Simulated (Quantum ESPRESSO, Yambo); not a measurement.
LiH (Fm-3m), treated twice.

The database entry behind the starting cell differs from later determinations by our own check (the deuteride, about 0.2 % short), so it need not match the best structure at ambient conditions.

```cif
data_structure
_symmetry_space_group_name_H-M 'P 1'
_symmetry_Int_Tables_number 1
_cell_length_a 2.8804
_cell_length_b 2.8804
_cell_length_c 2.8804
_cell_angle_alpha 60.000
_cell_angle_beta 60.000
_cell_angle_gamma 60.000
_cell_volume 16.90
loop_
_atom_site_label
_atom_site_type_symbol
_atom_site_fract_x
_atom_site_fract_y
_atom_site_fract_z
_atom_site_occupancy
Li1 Li 0.00000 0.00000 0.00000 1
H2 H 0.50000 0.50000 0.50000 1
```

The cell and positions come from the Crystallography Open Database and are kept as given unless a step says otherwise.

The first (Yambo, G0W0 on PBE, norm-conserving files, 8×8×8 mesh, 83 bands, screening to 231.3 eV, Godby-Needs plasmon pole) moved the gap on the mesh from 3.02 eV to 4.97 eV.

Question: What gap does the second give (Yambo, one-shot COHSEX on PBE, norm-conserving files, 8×8×8 mesh, 83 bands, screening to 231.3 eV, static)?

6.10 eV, that is +1.14 eV from the first. The static limit lacks the factor Z and usually overshoots.

In the one-shot COHSEX run levels were corrected at 2 k points alone, so a gap called «on the mesh» is the least over those, and an edge elsewhere would be missed.

Wall times in the study that this comes from, which may hold more runs than are used here (PBE, LiH, 2 atoms, k-mesh 8×8×8, cutoff 66 Ry), all on 4 MPI ranks of Arm Neoverse V1, shared host:

| program | run | bands | wall time |
| --- | --- | --- | --- |
| Quantum ESPRESSO's pw.x | SCF | – | 1.4 s |
| Quantum ESPRESSO's pw.x | states at fixed density | 201 | 18 s |

Each time is that of one step. Some steps read the files of earlier runs, which need not all be listed here.

[Paths, hosts, dates, memory and timing lines, banners, echoed tables and standing remarks are left out of the program output.]

[Logs are printed without paths, hosts, clocks, repeated set-up lines and the standing remarks that a program may print on its own settings, such as how far it seeks lower states.]

[Runs of the session that timed out or met a known fault of the program may be left out.]

[Hosts, paths, dates, database ids (printed as entryN), source tags and the programs' standing remarks are cut or masked in the printed files.]

[This study's Quantum ESPRESSO runs used version 7.5.]
